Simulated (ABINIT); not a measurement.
# BP (scaled on purpose to 1.08 of the tabulated volume): electron–phonon self-energy of the band edges in ABINIT

Aim: the zero-point and thermal shift of the gap of BP (scaled on purpose to 1.08 of the tabulated volume) in non-adiabatic Allen–Heine–Cardona theory.

Calculated with ABINIT 10.8.3; DFT LDA, scalar-relativistic, plane waves, PseudoDojo norm-conserving pseudopotentials.

## Step 1: Set-up

Symmetry: F-43m, No. 216, cubic system. Conventional cell: a = 4.656 Å, b = 4.656 Å, c = 4.656 Å, α = 90.00°, β = 90.00°, γ = 90.00°. Nearest to B lie 4 P at 2.02 Å. Nearest to P lie 4 B at 2.02 Å. Farther neighbours are not listed.

## Step 2: Ground state

The ground state, with its potential written out for the Sternheimer part of the self-energy.

Contents of gs.abi:

```
# ground state
tolvrs 1.0d-16
prtden 1
prtwf 1

# basis, mesh and filling
ecut 38.0
ngkpt 8 8 8
nshiftk 1
shiftk 0.0 0.0 0.0
istwfk *1
occopt 1
nband 4
nstep 100
diemac 9.0
prtebands 0
prtgsr 0

# cell and atoms
acell 3*1.0 Angstrom
rprim 
    -2.327961254 0.0 2.327961254
    0.0 2.327961254 2.327961254
    -2.327961254 2.327961254 0.0
ntypat 2
znucl 5 15
natom 2
typat 1 2
xred 
    0.0 0.0 0.0
    0.25 0.25 0.25
pp_dirpath "./pseudo"
pseudos "B.upf, P.upf"

prtpot 1
```

The run is started by

```
$ OMP_NUM_THREADS=1 mpirun -n 4 abinit gs.abi > gs.log
```

Numbers of over 12 decimals in the logs are rounded to 6 here.

The program printed:

```text
- input  file    -> gs.abi
- output file    -> gs.abo
- root for input  files -> gsi
- root for output files -> gso

 Symmetries : space group F-4 3 m (#216); Bravais cF (face-center cubic)
================================================================================
 Values of the parameters that define the memory need of the present run
     intxc =       0    ionmov =       0      iscf =       7    lmnmax =       6
     lnmax =       6     mgfft =      36  mpssoang =       3    mqgrid =    3001
[...]
0.04688    0.09375    0.04688    0.02344    0.01172
           xangst      0.0000000000E+00  0.0000000000E+00  0.0000000000E+00
[...]
xcart      0.0000000000E+00  0.0000000000E+00  0.0000000000E+00
                      -2.1996046009E+00  2.1996046009E+00  2.1996046009E+00
             xred      0.0000000000E+00  0.0000000000E+00  0.0000000000E+00
                       2.5000000000E-01  2.5000000000E-01  2.5000000000E-01
            znucl        5.00000   15.00000

================================================================================
[key lines of the parts left out:]
pressure_GPa:  -1.5723E+01
```

Run time: 4.2 s. Hardware: 4 MPI ranks of Arm Neoverse V1, shared host; peak memory 0.07 GiB; 16 s of CPU time.

This step gave:

```
free energy     : -270.5013 eV
volume per atom : 12.62 Å³
pressure        : -15.72 GPa
```

The run ends at a pressure of -15.72 GPa.

## Step 3: Phonons and first-order potentials

Phonons and first-order potentials on the 4×4×4 mesh, with the field response for the long-range dipole terms.

Contents of dfpt.abi:

```
ndtset 9

# common to the responses
getwfk_filepath "gso_WFK"
nqpt 1
kptopt 3
rfphon 1
rfatpol 1 2
rfdir 1 1 1
tolvrs 1.0d-08
prtpot 1
prtwf 0
prepgkk 0

# d/dk
qpt1 0.0 0.0 0.0
kptopt1 2
rfphon1 0
rfelfd1 2
iscf1 -3
tolvrs1 0.0
tolwfr1 1.0d-18
prtwf1 1
prtpot1 0

# zone centre: displacements and field
qpt2 0.0 0.0 0.0
kptopt2 2
rfelfd2 3
getddk2 1

# the other wavevectors
qpt3 0.25 0.0 0.0
qpt4 0.5 0.0 0.0
qpt5 0.25 0.25 0.0
qpt6 0.5 0.25 0.0
qpt7 -0.25 0.25 0.0
qpt8 0.5 0.5 0.0
qpt9 -0.25 0.5 0.25
getwfq_filepath3 "gso_WFK"
getwfq_filepath4 "gso_WFK"
getwfq_filepath5 "gso_WFK"
getwfq_filepath6 "gso_WFK"
getwfq_filepath7 "gso_WFK"
getwfq_filepath8 "gso_WFK"
getwfq_filepath9 "gso_WFK"

# basis, mesh and filling
ecut 38.0
ngkpt 8 8 8
nshiftk 1
shiftk 0.0 0.0 0.0
istwfk *1
occopt 1
nband 4
nstep 100
diemac 9.0
prtebands 0
prtgsr 0

# cell and atoms
acell 3*1.0 Angstrom
rprim 
    -2.327961254 0.0 2.327961254
    0.0 2.327961254 2.327961254
    -2.327961254 2.327961254 0.0
ntypat 2
znucl 5 15
natom 2
typat 1 2
xred 
    0.0 0.0 0.0
    0.25 0.25 0.25
pp_dirpath "./pseudo"
pseudos "B.upf, P.upf"
```

The run is started by

```
$ OMP_NUM_THREADS=1 mpirun -n 4 abinit dfpt.abi > dfpt.log
```

The program printed:

```text
- input  file    -> dfpt.abi
- output file    -> dfpt.abo
- root for input  files -> dfpti
- root for output files -> dfpto

 DATASET    1 : space group F-4 3 m (#216); Bravais cF (face-center cubic)
================================================================================
 Values of the parameters that define the memory need for DATASET  1 (RF).
     intxc =       0      iscf =      -3    lmnmax =       6     lnmax =       6
     mgfft =      36  mpssoang =       3    mqgrid =    3001     natom =       2
[...]
[...]
                       outvars : Printing only first  50 k-points.
           xangst      0.0000000000E+00  0.0000000000E+00  0.0000000000E+00
[...]
xcart      0.0000000000E+00  0.0000000000E+00  0.0000000000E+00
                      -2.1996046009E+00  2.1996046009E+00  2.1996046009E+00
             xred      0.0000000000E+00  0.0000000000E+00  0.0000000000E+00
                       2.5000000000E-01  2.5000000000E-01  2.5000000000E-01
            znucl        5.00000   15.00000

================================================================================
```

The job ended after 14 min (4 MPI ranks; peak memory 0.14 GiB).

ε∞:

```
9.56 0.00 0.00
0.00 9.56 0.00
0.00 0.00 9.56
```

The ε∞ is isotropic, 9.56.

## Step 4: Bands for the sum, k-mesh 4×4×4

The sum over wavevectors needs wavefunctions at k + q, with a few empty bands.

Contents of nscf4_14.abi:

```
# bands on the mesh of the sum
iscf -2
getden_filepath "gso_DEN"
tolwfr 1.0d-16
nbdbuf 4
prtwf 1

# basis, mesh and filling
ecut 38.0
ngkpt 4 4 4
nshiftk 1
shiftk 0.0 0.0 0.0
istwfk *1
occopt 1
nband 18
nstep 100
diemac 9.0
prtebands 0
prtgsr 0

# cell and atoms
acell 3*1.0 Angstrom
rprim 
    -2.327961254 0.0 2.327961254
    0.0 2.327961254 2.327961254
    -2.327961254 2.327961254 0.0
ntypat 2
znucl 5 15
natom 2
typat 1 2
xred 
    0.0 0.0 0.0
    0.25 0.25 0.25
pp_dirpath "./pseudo"
pseudos "B.upf, P.upf"
```

The run is started by

```
$ OMP_NUM_THREADS=1 mpirun -n 4 abinit nscf4_14.abi > nscf4_14.log
```

The program printed:

```text
- input  file    -> nscf4_14.abi
- output file    -> nscf4_14.abo
- root for input  files -> nscf4_14i
- root for output files -> nscf4_14o

 Symmetries : space group F-4 3 m (#216); Bravais cF (face-center cubic)
================================================================================
 Values of the parameters that define the memory need of the present run
     intxc =       0    ionmov =       0      iscf =      -2    lmnmax =       6
     lnmax =       6     mgfft =      36  mpssoang =       3    mqgrid =    3001
[...]
typat      1  2
              wtk        0.01563    0.12500    0.06250    0.09375    0.37500    0.18750
                         0.04688    0.09375
           xangst      0.0000000000E+00  0.0000000000E+00  0.0000000000E+00
[...]
xcart      0.0000000000E+00  0.0000000000E+00  0.0000000000E+00
                      -2.1996046009E+00  2.1996046009E+00  2.1996046009E+00
             xred      0.0000000000E+00  0.0000000000E+00  0.0000000000E+00
                       2.5000000000E-01  2.5000000000E-01  2.5000000000E-01
            znucl        5.00000   15.00000

================================================================================
```

The job ended after 3.4 s (4 MPI ranks; peak memory 0.07 GiB).

This step gave:

```
gap on the mesh of this run : 1.445 eV
```

## Step 5: The electron–phonon self-energy, k-mesh 4×4×4, fine mesh 4×4×4

The Fan–Migdal and Debye–Waller terms at the band edges. High empty bands enter by the Sternheimer equation, and the divergence of polar coupling at the zone centre is integrated analytically.

Contents of eph_q4.abi:

```
# electron-phonon self-energy
optdriver 7
eph_task 4
getddb_filepath "merged_DDB"
getdvdb_filepath "merged_DVDB"
getwfk_filepath "nscf4_14o_WFK"
getpot_filepath "gso_POT"
ddb_ngqpt 4 4 4
eph_ngqpt_fine 4 4 4
eph_stern 1
eph_intmeth 1
zcut 0.01 eV
tmesh 0.0 100.0 9
gw_qprange 0
symsigma 1
eph_frohl_ntheta 12
nfreqsp 241
freqspmax 2.4 eV
prtphdos 0
mixprec 1
boxcutmin 1.1
tolwfr 1.0d-14

# basis, mesh and filling
ecut 38.0
ngkpt 4 4 4
nshiftk 1
shiftk 0.0 0.0 0.0
istwfk *1
occopt 1
nband 14
nstep 100
diemac 9.0
prtebands 0
prtgsr 0

# cell and atoms
acell 3*1.0 Angstrom
rprim 
    -2.327961254 0.0 2.327961254
    0.0 2.327961254 2.327961254
    -2.327961254 2.327961254 0.0
ntypat 2
znucl 5 15
natom 2
typat 1 2
xred 
    0.0 0.0 0.0
    0.25 0.25 0.25
pp_dirpath "./pseudo"
pseudos "B.upf, P.upf"
```

Contents of mrgddb.in:

```
merged_DDB
merged
8
dfpto_DS2_DDB
dfpto_DS3_DDB
dfpto_DS4_DDB
dfpto_DS5_DDB
dfpto_DS6_DDB
dfpto_DS7_DDB
dfpto_DS8_DDB
dfpto_DS9_DDB
```

Contents of mrgdv.in:

```
merged_DVDB
merged
28
dfpto_DS2_POT1
dfpto_DS2_POT4
dfpto_DS3_POT1
dfpto_DS3_POT2
dfpto_DS3_POT4
dfpto_DS3_POT5
dfpto_DS4_POT1
dfpto_DS4_POT2
dfpto_DS4_POT4
dfpto_DS4_POT5
dfpto_DS5_POT1
dfpto_DS5_POT4
dfpto_DS6_POT1
dfpto_DS6_POT2
dfpto_DS6_POT3
dfpto_DS6_POT4
dfpto_DS6_POT5
dfpto_DS6_POT6
dfpto_DS7_POT1
dfpto_DS7_POT3
dfpto_DS7_POT4
dfpto_DS7_POT6
dfpto_DS8_POT1
dfpto_DS8_POT4
dfpto_DS9_POT1
dfpto_DS9_POT2
dfpto_DS9_POT4
dfpto_DS9_POT5
```

The run is started by

```
$ OMP_NUM_THREADS=1 mpirun -n 4 abinit eph_q4.abi > eph_q4.log
```

The program printed:

```text
- input  file    -> eph_q4.abi
- output file    -> eph_q4.abo
- root for input  files -> eph_q4i
- root for output files -> eph_q4o

 Symmetries : space group F-4 3 m (#216); Bravais cF (face-center cubic)
================================================================================
 Values of the parameters that define the memory need of the present run
     intxc =       0    ionmov =       0      iscf =       7    lmnmax =       6
     lnmax =       6     mgfft =      20  mpssoang =       3    mqgrid =    3001
[...]
tolwfr      1.00000000E-14
            tmesh      0.00000000E+00  1.00000000E+02  9.00000000E+00
            typat      1  2
           xangst      0.0000000000E+00  0.0000000000E+00  0.0000000000E+00
[...]
xcart      0.0000000000E+00  0.0000000000E+00  0.0000000000E+00
                      -2.1996046009E+00  2.1996046009E+00  2.1996046009E+00
             xred      0.0000000000E+00  0.0000000000E+00  0.0000000000E+00
                       2.5000000000E-01  2.5000000000E-01  2.5000000000E-01
             zcut      3.67493222E-04 Hartree
            znucl        5.00000   15.00000

================================================================================
```

It took 4.7 s on 4 MPI ranks; peak memory 0.08 GiB; 18 s of CPU time.

Bands 1 to 4 are filled; E_QP and Z are left blank where the level sits near a pole and the linearised equation fails. Self energy, by row:

| T (K) | k1 | k2 | k3 | band | E_KS (eV) | E_QP (eV) | E_QP - E_KS (eV) | Re Sigma(E_KS) (eV) | Im Sigma(E_KS) (eV) | Z | Fan-Migdal (eV) | Debye-Waller (eV) |
| --- | --- | --- | --- | --- | --- | --- | --- | --- | --- | --- | --- | --- |
| 0 | 0 | 0 | 0 | 2 | 6.38 | 6.413 | 0.033 | 0.053 | 0 | 0.619 | -0.708 | 0.761 |
| 0 | 0 | 0 | 0 | 3 | 6.38 | 6.413 | 0.033 | 0.053 | 0 | 0.619 | -0.708 | 0.761 |
| 0 | 0 | 0 | 0 | 4 | 6.38 | 6.413 | 0.033 | 0.053 | 0 | 0.619 | -0.708 | 0.761 |
| 0 | 0 | 0 | 0 | 5 | 9.658 | 9.621 | -0.037 | -0.057 | -0.003 | 0.644 | -0.573 | 0.516 |
| 0 | 0 | 0 | 0 | 6 | 9.658 | 9.621 | -0.037 | -0.057 | -0.003 | 0.644 | -0.573 | 0.516 |
| 0 | 0 | 0 | 0 | 7 | 9.658 | 9.621 | -0.037 | -0.057 | -0.003 | 0.644 | -0.573 | 0.516 |
| 300 | 0 | 0 | 0 | 2 | 6.38 | 6.416 | 0.036 | 0.059 | -0.001 | 0.602 | -0.975 | 1.034 |
| 300 | 0 | 0 | 0 | 3 | 6.38 | 6.416 | 0.036 | 0.059 | -0.001 | 0.602 | -0.975 | 1.034 |
| 300 | 0 | 0 | 0 | 4 | 6.38 | 6.416 | 0.036 | 0.059 | -0.001 | 0.602 | -0.975 | 1.034 |
| 300 | 0 | 0 | 0 | 5 | 9.658 | 9.62 | -0.037 | -0.063 | -0.005 | 0.599 | -0.779 | 0.717 |
| 300 | 0 | 0 | 0 | 6 | 9.658 | 9.62 | -0.037 | -0.063 | -0.005 | 0.599 | -0.779 | 0.717 |
| 300 | 0 | 0 | 0 | 7 | 9.658 | 9.62 | -0.037 | -0.063 | -0.005 | 0.599 | -0.779 | 0.717 |
| 600 | 0 | 0 | 0 | 2 | 6.38 | 6.425 | 0.044 | 0.084 | -0.001 | 0.527 | -1.577 | 1.661 |
| 600 | 0 | 0 | 0 | 3 | 6.38 | 6.425 | 0.044 | 0.084 | -0.001 | 0.527 | -1.577 | 1.661 |
| 600 | 0 | 0 | 0 | 4 | 6.38 | 6.425 | 0.044 | 0.084 | -0.001 | 0.527 | -1.577 | 1.661 |
| 600 | 0 | 0 | 0 | 5 | 9.658 | - | - | -0.082 | -0.011 | - | -1.248 | 1.166 |
| 600 | 0 | 0 | 0 | 6 | 9.658 | - | - | -0.082 | -0.011 | - | -1.248 | 1.166 |
| 600 | 0 | 0 | 0 | 7 | 9.658 | - | - | -0.082 | -0.011 | - | -1.248 | 1.166 |
| 0 | 0.5 | 0.5 | 0 | 3 | 2.548 | 2.538 | -0.01 | -0.014 | -0.004 | 0.711 | -0.522 | 0.508 |
| 0 | 0.5 | 0.5 | 0 | 4 | 2.548 | 2.538 | -0.01 | -0.014 | -0.004 | 0.711 | -0.522 | 0.508 |
| 0 | 0.5 | 0.5 | 0 | 5 | 7.825 | 7.773 | -0.052 | -0.076 | -0.005 | 0.69 | -0.168 | 0.092 |
| 300 | 0.5 | 0.5 | 0 | 3 | 2.548 | 2.542 | -0.006 | -0.009 | -0.004 | 0.683 | -0.701 | 0.692 |
| 300 | 0.5 | 0.5 | 0 | 4 | 2.548 | 2.542 | -0.006 | -0.009 | -0.004 | 0.683 | -0.701 | 0.692 |
| 300 | 0.5 | 0.5 | 0 | 5 | 7.825 | 7.769 | -0.056 | -0.087 | -0.006 | 0.642 | -0.227 | 0.14 |
| 600 | 0.5 | 0.5 | 0 | 3 | 2.548 | 2.545 | -0.004 | -0.006 | -0.006 | 0.604 | -1.121 | 1.115 |
| 600 | 0.5 | 0.5 | 0 | 4 | 2.548 | 2.545 | -0.004 | -0.006 | -0.006 | 0.604 | -1.121 | 1.115 |
| 600 | 0.5 | 0.5 | 0 | 5 | 7.825 | 7.761 | -0.064 | -0.122 | -0.009 | 0.527 | -0.362 | 0.24 |

Non-adiabatic Allen-Heine-Cardona theory, fixed cell. The shift of the fundamental gap, on the mass shell by temperature:

| temperature (K) | shift of the fundamental gap, on the mass shell (meV) |
| --- | --- |
| 0 | -129 |
| 100 | -129 |
| 200 | -135 |
| 300 | -146 |
| 400 | -163 |
| 500 | -183 |
| 600 | -206 |
| 700 | -229 |
| 800 | -253 |

## Step 6: The electron–phonon self-energy, k-mesh 8×8×8, fine mesh 8×8×8

A denser mesh for the sum, with the potentials interpolated from the coarse one.

eph_q8.abi, as its differences from eph_q4.abi of step 5:

```diff
@@ -5,6 +5,6 @@
 getdvdb_filepath "merged_DVDB"
-getwfk_filepath "nscf4_14o_WFK"
+getwfk_filepath "nscf8_14o_WFK"
 getpot_filepath "gso_POT"
 ddb_ngqpt 4 4 4
-eph_ngqpt_fine 4 4 4
+eph_ngqpt_fine 8 8 8
 eph_stern 1
@@ -25,3 +25,3 @@
 ecut 38.0
-ngkpt 4 4 4
+ngkpt 8 8 8
 nshiftk 1
```

The run is started by

```
$ OMP_NUM_THREADS=1 mpirun -n 4 abinit eph_q8.abi > eph_q8.log
```

The program printed:

```text
- input  file    -> eph_q8.abi
- output file    -> eph_q8.abo
- root for input  files -> eph_q8i
- root for output files -> eph_q8o

 Symmetries : space group F-4 3 m (#216); Bravais cF (face-center cubic)
================================================================================
 Values of the parameters that define the memory need of the present run
     intxc =       0    ionmov =       0      iscf =       7    lmnmax =       6
     lnmax =       6     mgfft =      20  mpssoang =       3    mqgrid =    3001
[...]
tolwfr      1.00000000E-14
            tmesh      0.00000000E+00  1.00000000E+02  9.00000000E+00
            typat      1  2
           xangst      0.0000000000E+00  0.0000000000E+00  0.0000000000E+00
[...]
xcart      0.0000000000E+00  0.0000000000E+00  0.0000000000E+00
                      -2.1996046009E+00  2.1996046009E+00  2.1996046009E+00
             xred      0.0000000000E+00  0.0000000000E+00  0.0000000000E+00
                       2.5000000000E-01  2.5000000000E-01  2.5000000000E-01
             zcut      3.67493222E-04 Hartree
            znucl        5.00000   15.00000

================================================================================
```

Run time: 12 s. Hardware: 4 MPI ranks; peak memory 0.09 GiB; 47 s of CPU time.

Bands 1 to 4 are filled; E_QP and Z are left blank where the level sits near a pole and the linearised equation fails. Self energy, by row:

| T (K) | k1 | k2 | k3 | band | E_KS (eV) | E_QP (eV) | E_QP - E_KS (eV) | Re Sigma(E_KS) (eV) | Im Sigma(E_KS) (eV) | Z | Fan-Migdal (eV) | Debye-Waller (eV) |
| --- | --- | --- | --- | --- | --- | --- | --- | --- | --- | --- | --- | --- |
| 0 | 0 | 0 | 0 | 2 | 6.38 | 6.43 | 0.05 | 0.056 | -0.001 | 0.883 | -0.72 | 0.777 |
| 0 | 0 | 0 | 0 | 3 | 6.38 | 6.43 | 0.05 | 0.056 | -0.001 | 0.883 | -0.72 | 0.777 |
| 0 | 0 | 0 | 0 | 4 | 6.38 | 6.43 | 0.05 | 0.056 | -0.001 | 0.883 | -0.72 | 0.777 |
| 0 | 0 | 0 | 0 | 5 | 9.658 | - | - | -0.116 | -0.083 | - | -0.643 | 0.527 |
| 0 | 0 | 0 | 0 | 6 | 9.658 | - | - | -0.116 | -0.083 | - | -0.643 | 0.527 |
| 0 | 0 | 0 | 0 | 7 | 9.658 | - | - | -0.116 | -0.083 | - | -0.643 | 0.527 |
| 300 | 0 | 0 | 0 | 2 | 6.38 | 6.436 | 0.056 | 0.065 | -0.001 | 0.867 | -1.036 | 1.1 |
| 300 | 0 | 0 | 0 | 3 | 6.38 | 6.436 | 0.056 | 0.065 | -0.001 | 0.867 | -1.036 | 1.1 |
| 300 | 0 | 0 | 0 | 4 | 6.38 | 6.436 | 0.056 | 0.065 | -0.001 | 0.867 | -1.036 | 1.1 |
| 300 | 0 | 0 | 0 | 5 | 9.658 | - | - | -0.138 | -0.097 | - | -0.903 | 0.765 |
| 300 | 0 | 0 | 0 | 6 | 9.658 | - | - | -0.138 | -0.097 | - | -0.903 | 0.765 |
| 300 | 0 | 0 | 0 | 7 | 9.658 | - | - | -0.138 | -0.097 | - | -0.903 | 0.765 |
| 600 | 0 | 0 | 0 | 2 | 6.38 | 6.457 | 0.077 | 0.094 | -0.001 | 0.817 | -1.698 | 1.792 |
| 600 | 0 | 0 | 0 | 3 | 6.38 | 6.457 | 0.077 | 0.094 | -0.001 | 0.817 | -1.698 | 1.792 |
| 600 | 0 | 0 | 0 | 4 | 6.38 | 6.457 | 0.077 | 0.094 | -0.001 | 0.817 | -1.698 | 1.792 |
| 600 | 0 | 0 | 0 | 5 | 9.658 | - | - | -0.21 | -0.148 | - | -1.471 | 1.261 |
| 600 | 0 | 0 | 0 | 6 | 9.658 | - | - | -0.21 | -0.148 | - | -1.471 | 1.261 |
| 600 | 0 | 0 | 0 | 7 | 9.658 | - | - | -0.21 | -0.148 | - | -1.471 | 1.261 |
| 0 | 0.375 | 0.375 | 0 | 3 | 2.88 | - | - | 0.049 | -0.11 | - | -0.482 | 0.53 |
| 0 | 0.375 | 0.375 | 0 | 4 | 2.88 | - | - | 0.049 | -0.11 | - | -0.482 | 0.53 |
| 0 | 0.375 | 0.375 | 0 | 5 | 7.684 | 7.633 | -0.051 | -0.057 | -0.001 | 0.899 | -0.323 | 0.266 |
| 300 | 0.375 | 0.375 | 0 | 3 | 2.88 | - | - | 0.052 | -0.128 | - | -0.702 | 0.754 |
| 300 | 0.375 | 0.375 | 0 | 4 | 2.88 | - | - | 0.052 | -0.128 | - | -0.702 | 0.754 |
| 300 | 0.375 | 0.375 | 0 | 5 | 7.684 | 7.626 | -0.058 | -0.067 | -0.001 | 0.877 | -0.456 | 0.39 |
| 600 | 0.375 | 0.375 | 0 | 3 | 2.88 | - | - | 0.065 | -0.177 | - | -1.166 | 1.231 |
| 600 | 0.375 | 0.375 | 0 | 4 | 2.88 | - | - | 0.065 | -0.177 | - | -1.166 | 1.231 |
| 600 | 0.375 | 0.375 | 0 | 5 | 7.684 | 7.605 | -0.079 | -0.097 | -0.002 | 0.817 | -0.744 | 0.647 |

Non-adiabatic Allen-Heine-Cardona theory, fixed cell. Table of shift of the fundamental gap, on the mass shell by temperature:

| temperature (K) | shift of the fundamental gap, on the mass shell (meV) |
| --- | --- |
| 0 | -113 |
| 100 | -115 |
| 200 | -119 |
| 300 | -132 |
| 400 | -148 |
| 500 | -169 |
| 600 | -191 |
| 700 | -215 |
| 800 | -239 |

On the mass shell the zero-point shift moves by +16 meV from the mesh before. The band edge has moved to another point of the mesh, so part of the change comes from another state.

(Continued in part 2 of 2.)

[Launcher and loader lines and one remark on files are left out of these logs.]

[Logs are printed without paths, hosts, clocks, repeated set-up lines and the standing remarks that a program may print on its own settings, such as how far it seeks lower states.]

[Hosts, paths, dates, database ids (printed as entryN), source tags and the programs' standing remarks are cut or masked in the printed files.]
